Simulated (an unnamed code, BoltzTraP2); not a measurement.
## Strain and the band edges of AgI (Iodargyrite)

Wanted: volume and shear deformation potentials of AgI (Iodargyrite), with elastic constants from the same runs.

Program: the unnamed code. Level of theory: DFT PBE, scalar-relativistic, plane waves, PAW. Results are calculated unless marked as measured.

The database entry behind the starting cell is an old determination (1935), so it need not match the best structure at ambient conditions.

**1. The structure**

Symmetry: P6_3mc, No. 186, hexagonal system. The conventional cell has a = 4.590 Å, b = 4.590 Å, c = 7.520 Å, α = 90.00°, β = 90.00°, γ = 120.00°. Ag has 4 I at 2.78 to 2.82 Å nearest. Nearest to I lie 4 Ag at 2.78 to 2.82 Å. Farther neighbours and most contacts between anions are not listed.

**2. The cell as tabulated**

The cell keeps its given size, so that the results do not carry the functional's error in volume. The ions relax in it.

File input.yaml:

```yaml
crystal:
  lattice:
    - [4.59, 0.0, 0.0]
    - [-2.295, 3.975057, 0.0]
    - [0.0, 0.0, 7.52]
  atoms:
    - { symbol: Ag, position: [0.666667, 0.333333, 0.63] }
    - { symbol: Ag, position: [0.333333, 0.666667, 0.13] }
    - { symbol: I, position: [0.666667, 0.333333, 0.0] }
    - { symbol: I, position: [0.333333, 0.666667, 0.5] }
kpoints:
  mp_grid: { grid: [9, 9, 4] }
hamiltonian:
  xc: pbe
scf:
  occupations: { method: gaussian, width: 0.02 }
output:
  forces: true
  stress: true
  eigenvalues: true
  populations: true
  write_density: true
  write_potential: true
  elf: true
  volumetric_format: npy
relax:
  adjacent_minimum: "off"
  f_tol: 0.001
  max_steps: 60
```

Run with:

```bash
dft run input.yaml --threads 2 --pin off --max-ram 5120MiB --backend cpu --events-out ev --progress --plain --runs-dir out
```

Numbers of over 12 decimals in the logs are rounded to 6 here.

Output:

```text
[...]
atoms:
    - { symbol: Ag, position: [0.666667, 0.333333, 0.627934] }
    - { symbol: Ag, position: [0.333333, 0.666667, 0.127934] }
    - { symbol: I, position: [0.666667, 0.333333, 0.00206577] }
    - { symbol: I, position: [0.333333, 0.666667, 0.502066] }
--- Löwdin populations: 4 sites ---
  site symbol       q [e]
     0     Ag     18.5312
     1     Ag     18.5312
     2      I     17.3344
     3      I     17.3344
  spilling = 0.003736 (of n_electrons = 72.000000)
[key lines of the parts left out:]
SCF converged after 4 iterations
Free energy (F): -30207.966440 eV
Fermi energy:    7.467199 eV
P = ⅓ Tr σ = 1.8143 GPa (18.143 kbar)
```

Wall time 12 s (2 threads of AMD EPYC 9R45, shared host); peak memory 0.56 GiB; 23 s of CPU time.

The steps of the relaxation:

```tsv
step	energy less that of the first step (eV)	largest force component (eV/Å)
1	0.0000	0.0824
2	-0.0024	0.0139
3	-0.0025	0.0007
4	-0.0025	0.0006
```

The run keeps the 12 symmetry operations that it works with, so distortions that break them were not tested.

The atoms that moved most (Å):

```tsv
atom	dx	dy	dz	length
I4	0.000	0.000	0.016	0.016
Ag2	0.000	0.000	-0.016	0.016
Ag1	0.000	0.000	-0.016	0.016
I3	0.000	0.000	0.016	0.016
```

Numbers from this step:

* free energy: -30207.9664 eV
* pressure: 1.814 GPa
* energy per atom: -7551.9916 eV
* volume per atom: 34.30 Å³
* VBM k: 0, 0, 0
* CBM k: 0, 0, 0
* gap on the ground-state mesh: 1.367 eV
* direct gap on the ground-state mesh: 1.367 eV

The relaxation ends 0.6 meV an atom lower, with a largest force component of 6.4e-4 eV/Å.

**3. Effective masses**

Central differences along 13 directions give the curvature at each extremum. Two step lengths are used, which the caption names.

File input.yaml:

```yaml
crystal:
  lattice:
    - [4.590000229, 0.0, 0.0]
    - [-2.2950001145, 3.9750568017, 0.0]
    - [0.0, 0.0, 7.52]
  atoms:
    - { symbol: Ag, position: [0.6666666667, 0.3333333333, 0.627934231] }
    - { symbol: Ag, position: [0.3333333333, 0.6666666667, 0.127934231] }
    - { symbol: I, position: [0.6666666667, 0.3333333333, 0.002065769] }
    - { symbol: I, position: [0.3333333333, 0.6666666667, 0.502065769] }
kpoints:
  mp_grid: { grid: [9, 9, 4] }
hamiltonian:
  xc: pbe
scf:
  occupations: { method: gaussian, width: 0.01 }
  n_extra_bands: 10
output:
  eigenvalues: true
  eigenstates:
    kpoints:
      - [0.0, 0.0, 0.0]
      - [0.00584417, -0.002922085, 0.0]
      - [0.0, 0.0050612, 0.0]
      - [0.0, 0.0, 0.009574761]
      - [0.004132452, 0.001512582, 0.0]
      - [0.004132452, -0.005645035, 0.0]
      - [0.004132452, -0.002066226, 0.006770379]
      - [0.004132452, -0.002066226, -0.006770379]
      [... 98 more points cut here ...]
checkpoint:
  read: start.run
  write: ck
  compress: false
  write_wavefunctions: false
  write_every: 100000
```

Output:

```text
Warning: checkpoint.read: basis.xc_grid differs: saved 2, current 1 (points along each axis for each point of the dense box; where the key is left out runs that use forces, runs that use the stress, dielectric runs by a finite field, finite-displacement phonons, runs of phonons.displacement_patterns under a GGA or a meta-GGA, phonons by method: dfpt, dielectric runs by the response, runs on support functions, runs on [...]
[...]
--- Band table (eV; the first three rows and the last of 36) ---
  k-point 0: bands = [... 32 lower, 6.0684, 6.7161, 6.7836, 6.7836, 8.1506, 9.4320, 12.5569, 12.5569, ... 6 higher]
  k-point 1: bands = [... 32 lower, 6.1678, 6.1678, 6.6728, 6.6728, 8.8101, 9.4811, 12.3377, 12.6253, ... 6 higher]
  k-point 2: bands = [... 32 lower, 6.4146, 6.4146, 6.4146, 6.4146, 9.4470, 9.4470, 12.4244, 12.4244, ... 6 higher]
  k-point 35: bands = [... 32 lower, 4.8587, 4.8587, 5.6475, 5.6475, 10.7135, 10.7135, 12.4759, 12.4759, ... 6 higher]
[key lines of the parts left out:]
SCF converged after 3 iterations
Free energy (F): -30207.966451 eV
Fermi energy:    7.467124 eV
```

It took 10 s on 2 threads; peak memory 0.65 GiB; 20 s of CPU time.

This step gave:

| Quantity | Value |
| --- | --- |
| free energy | -30207.9665 eV |
| gap | 1.367 eV |
| least direct gap at the extrema | 1.367 eV |

Principal masses from central differences at 0.008 and 0.03 1/Å; none where several bands meet, where no mass tensor could be fitted or where the gap at the point is too small for a parabola. Band extrema:

```tsv
band	point	k1	k2	k3	valleys in the zone	degeneracy	E - E_VBM (eV)	direct gap there (eV)	m1 (m_e)	m2 (m_e)	m3 (m_e)	DOS mass of one valley (m_e)	conductivity mass (m_e)	non-parabolicity (1/eV)
conduction	Γ	0	0	0	1	1	1.367	1.367	0.161	0.173	0.173	0.169	0.169	-
valence	Γ	0	0	0	1	2	0	1.367	-	-	-	-	-	-
```

The refined gap is 1.367 eV, within a few meV of the value on the ground-state mesh. Spin–orbit coupling is left out, and with these heavy atoms it can move the edges and change the masses.

**4. Strained cell: uniform, +0.5 %**

Uniform scaling of the cell gives the volume potentials and the stiffness against it.

The cell differs from the one that the last finished run ended in (a 4.590 → 4.613 Å, b 4.590 → 4.613 Å, c 7.520 → 7.558 Å).

File input.yaml:

```yaml
crystal:
  lattice:
    - [4.6129502301, 0.0, 0.0]
    - [-2.3064751151, 3.9949320857, 0.0]
    - [0.0, 0.0, 7.5576]
  atoms:
    - { symbol: Ag, position: [0.6666666667, 0.3333333333, 0.627934231] }
    - { symbol: Ag, position: [0.3333333333, 0.6666666667, 0.127934231] }
    - { symbol: I, position: [0.6666666667, 0.3333333333, 0.002065769] }
    - { symbol: I, position: [0.3333333333, 0.6666666667, 0.502065769] }
kpoints:
  mp_grid: { grid: [6, 6, 4] }
hamiltonian:
  xc: pbe
scf:
  occupations: { method: gaussian, width: 0.01 }
  n_extra_bands: 8
output:
  forces: true
  stress: true
  eigenvalues: true
  eigenstates: { kpoints: [[0.0, 0.0, 0.0], [0.0, 0.0, 0.0]] }
  write_potential: true
  volumetric_format: npy
relax:
  adjacent_minimum: "off"
  f_tol: 0.002
  max_steps: 30
```

Output:

```text
[...]
Crystal: 4 atoms, lattice volume = 139.275 Å³
Basis set: ecut = 420 eV, 2743 PW (Γ), exchange–correlation on 64×64×108 points (8 copies of the dense FFT grid, shifted against one another)
Bands: 44, of which v1, the nominal top of the filled ones, is band 36 counted from 1 (35 counted from 0)
Symmetry: 12 space group operations
[...]
--- Relaxed structure (2 steps of the walk, 2 accepted, 0 SCFs on fresh bases) ---
  F+E_penalty+E_count = -30207.98558283 eV   max|allowed force component| = 7.289e-4 eV/Å
  atoms:
    - { symbol: Ag, position: [0.666667, 0.333333, 0.627934231] }
    - { symbol: Ag, position: [0.333333, 0.666667, 0.127934231] }
    - { symbol: I, position: [0.666667, 0.333333, 0.002065769] }
    - { symbol: I, position: [0.333333, 0.666667, 0.502065769] }
[key lines of the parts left out:]
SCF converged after 3 iterations
Free energy (F): -30207.985583 eV
Fermi energy:    7.246909 eV
P = ⅓ Tr σ = 1.3113 GPa (13.113 kbar)
```

The job ended after 3.6 s (2 threads; peak memory 0.49 GiB).

Hardly anything moved in the relaxation; the energy changed by under 0.2 meV an atom.

From the run's Fermi level; bands 1 to 36 are filled. Levels at the listed points:

```tsv
k1	k2	k3	band 34 (eV)	band 35 (eV)	band 36 (eV)	band 37 (eV)	band 38 (eV)	band 39 (eV)
0	0	0	-0.7479	-0.683	-0.683	0.683	1.974	5.114
0	0	0	-0.7479	-0.683	-0.683	0.683	1.974	5.114
```

The pressure is 1.31 GPa.

**5. Strained cell: uniform, -0.5 %**

The opposite sign, so that central differences cancel the even orders.

The cell differs from the one that the last finished run ended in (a 4.613 → 4.567 Å, b 4.613 → 4.567 Å, c 7.558 → 7.482 Å).

Edit input.yaml of step 4 so:

```diff
@@ -2,5 +2,5 @@
   lattice:
-    - [4.6129502301, 0.0, 0.0]
-    - [-2.3064751151, 3.9949320857, 0.0]
-    - [0.0, 0.0, 7.5576]
+    - [4.5670502278, 0.0, 0.0]
+    - [-2.2835251139, 3.9551815177, 0.0]
+    - [0.0, 0.0, 7.4824]
   atoms:
```

Output:

```text
[...]
Crystal: 4 atoms, lattice volume = 135.158 Å³
Basis set: ecut = 420 eV, 2671 PW (Γ), exchange–correlation on 64×64×108 points (8 copies of the dense FFT grid, shifted against one another)
Bands: 44, of which v1, the nominal top of the filled ones, is band 36 counted from 1 (35 counted from 0)
Symmetry: 12 space group operations
[...]
--- Relaxed structure (2 steps of the walk, 2 accepted, 0 SCFs on fresh bases) ---
  F+E_penalty+E_count = -30207.93866274 eV   max|allowed force component| = 1.289e-3 eV/Å
  atoms:
    - { symbol: Ag, position: [0.666667, 0.333333, 0.627934] }
    - { symbol: Ag, position: [0.333333, 0.666667, 0.127934] }
    - { symbol: I, position: [0.666667, 0.333333, 0.00206577] }
    - { symbol: I, position: [0.333333, 0.666667, 0.502066] }
[key lines of the parts left out:]
SCF converged after 3 iterations
Free energy (F): -30207.938663 eV
Fermi energy:    7.693075 eV
P = ⅓ Tr σ = 2.3694 GPa (23.694 kbar)
```

Wall time 3.5 s (2 threads); peak memory 0.49 GiB; 6.8 s of CPU time.

No atom moved by 0.005 Å in the relaxation.

From the run's Fermi level; bands 1 to 36 are filled. Levels at the listed points:

```tsv
k1	k2	k3	band 34 (eV)	band 35 (eV)	band 36 (eV)	band 37 (eV)	band 38 (eV)	band 39 (eV)
0	0	0	-0.7544	-0.6839	-0.6839	0.6838	1.954	5.064
0	0	0	-0.7544	-0.6839	-0.6839	0.6838	1.954	5.064
```

The pressure is 2.37 GPa.

**6. Strained cell: along x, +0.5 %**

A stretch along x gives the potentials and stresses for that axis.

The cell differs from the one that the last finished run ended in (a 4.567 → 4.613 Å, b 4.567 → 4.596 Å, c 7.482 → 7.520 Å).

Edit input.yaml of step 5 so:

```diff
@@ -2,5 +2,5 @@
   lattice:
-    - [4.5670502278, 0.0, 0.0]
-    - [-2.2835251139, 3.9551815177, 0.0]
-    - [0.0, 0.0, 7.4824]
+    - [4.6129502301, 0.0, 0.0]
+    - [-2.3064751151, 3.9750568017, 0.0]
+    - [0.0, 0.0, 7.52]
   atoms:
```

Output:

```text
[...]
Crystal: 4 atoms, lattice volume = 137.892 Å³
Basis set: ecut = 420 eV, 2731 PW (Γ), exchange–correlation on 64×64×108 points (8 copies of the dense FFT grid, shifted against one another)
Bands: 44, of which v1, the nominal top of the filled ones, is band 36 counted from 1 (35 counted from 0)
Symmetry: 4 space group operations
[...]
--- Relaxed structure (3 steps of the walk, 3 accepted, 0 SCFs on fresh bases) ---
  F+E_penalty+E_count = -30207.97272555 eV   max|allowed force component| = 1.465e-4 eV/Å
  atoms:
    - { symbol: Ag, position: [0.666538, 0.333077, 0.627582] }
    - { symbol: Ag, position: [0.333462, 0.666923, 0.127582] }
    - { symbol: I, position: [0.667651, 0.335303, 0.00241836] }
    - { symbol: I, position: [0.332349, 0.664697, 0.502418] }
[key lines of the parts left out:]
SCF converged after 4 iterations
Free energy (F): -30207.972726 eV
Fermi energy:    7.395388 eV
P = ⅓ Tr σ = 1.6469 GPa (16.469 kbar)
```

Elapsed: 9.4 s, on 2 threads; peak memory 0.56 GiB.

Step by step:

```tsv
step	energy less that of the first step (eV)	largest force component (eV/Å)
1	0.0000	0.0221
2	-0.0002	0.0026
3	-0.0002	0.0001
```

The run keeps the 4 symmetry operations that it works with, so distortions that break them were not tested.

The relaxed structure:

```cif
data_structure
_symmetry_space_group_name_H-M 'P 1'
_symmetry_Int_Tables_number 1
_cell_length_a 4.6130
_cell_length_b 4.5957
_cell_length_c 7.5200
_cell_angle_alpha 90.000
_cell_angle_beta 90.000
_cell_angle_gamma 120.124
_cell_volume 137.89
loop_
_atom_site_label
_atom_site_type_symbol
_atom_site_fract_x
_atom_site_fract_y
_atom_site_fract_z
_atom_site_occupancy
Ag1 Ag 0.66654 0.33308 0.62758 1
Ag2 Ag 0.33346 0.66692 0.12758 1
I3 I 0.66765 0.33530 0.00242 1
I4 I 0.33235 0.66470 0.50242 1
```

From the run's Fermi level; bands 1 to 36 are filled. Levels at the listed points:

```tsv
k1	k2	k3	band 34 (eV)	band 35 (eV)	band 36 (eV)	band 37 (eV)	band 38 (eV)	band 39 (eV)
0	0	0	-0.7517	-0.6896	-0.6822	0.6822	1.951	5.066
0	0	0	-0.7517	-0.6896	-0.6822	0.6822	1.951	5.066
```

From the first step to the last the energy fell by 0.000 eV, and the largest move was 0.008 Å (I3 and 1 other atom alike).

**7. Strained cell: along x, -0.5 %**

The same strain reversed: the difference of the two runs gives the linear term.

The cell differs from the one that the last finished run ended in (a 4.613 → 4.567 Å, b 4.596 → 4.584 Å, γ 120.1 → 119.9°).

Edit input.yaml of step 6 so:

```diff
@@ -2,4 +2,4 @@
   lattice:
-    - [4.6129502301, 0.0, 0.0]
-    - [-2.3064751151, 3.9750568017, 0.0]
+    - [4.5670502278, 0.0, 0.0]
+    - [-2.2835251139, 3.9750568017, 0.0]
     - [0.0, 0.0, 7.52]
```

Output:

```text
[...]
Crystal: 4 atoms, lattice volume = 136.520 Å³
Basis set: ecut = 420 eV, 2699 PW (Γ), exchange–correlation on 64×64×108 points (8 copies of the dense FFT grid, shifted against one another)
Bands: 44, of which v1, the nominal top of the filled ones, is band 36 counted from 1 (35 counted from 0)
Symmetry: 4 space group operations
[...]
--- Relaxed structure (3 steps of the walk, 3 accepted, 0 SCFs on fresh bases) ---
  F+E_penalty+E_count = -30207.95718078 eV   max|allowed force component| = 3.912e-4 eV/Å
  atoms:
    - { symbol: Ag, position: [0.666778, 0.333557, 0.628299] }
    - { symbol: Ag, position: [0.333222, 0.666443, 0.128299] }
    - { symbol: I, position: [0.665678, 0.331357, 0.00170116] }
    - { symbol: I, position: [0.334322, 0.668643, 0.501701] }
[key lines of the parts left out:]
SCF converged after 4 iterations
Free energy (F): -30207.957181 eV
Fermi energy:    7.543715 eV
P = ⅓ Tr σ = 1.9958 GPa (19.958 kbar)
```

Run time: 9.5 s. Hardware: 2 threads; peak memory 0.56 GiB.

Step by step:

```tsv
step	energy less that of the first step (eV)	largest force component (eV/Å)
1	0.0000	0.0235
2	-0.0002	0.0025
3	-0.0002	0.0004
```

Forces are held to the 4 operations that the run works with; a distortion that breaks them can't arise in this run.

Final coordinates:

```xyz
4
Lattice="4.5671 0.0000 0.0000 -2.2835 3.9751 0.0000 0.0000 0.0000 7.5200" Properties=species:S:1:pos:R:3 pbc="T T T"
Ag    2.2835    1.3259    4.7248
Ag    0.0000    2.6492    0.9648
I     2.2835    1.3172    0.0128
I     0.0000    2.6579    3.7728
```

From the run's Fermi level; bands 1 to 36 are filled. Levels at the listed points:

```tsv
k1	k2	k3	band 34 (eV)	band 35 (eV)	band 36 (eV)	band 37 (eV)	band 38 (eV)	band 39 (eV)
0	0	0	-0.7537	-0.6883	-0.6808	0.6808	1.975	5.068
0	0	0	-0.7537	-0.6883	-0.6808	0.6808	1.975	5.068
```

[end of part 1 of 2]

[Launcher and loader lines and one remark on files are left out of these logs.]

[Logs are printed without paths, hosts, clocks, repeated set-up lines and the standing remarks that a program may print on its own settings, such as how far it seeks lower states.]

[Hosts, paths, dates, database ids (printed as entryN), source tags and the programs' standing remarks are cut or masked in the printed files.]
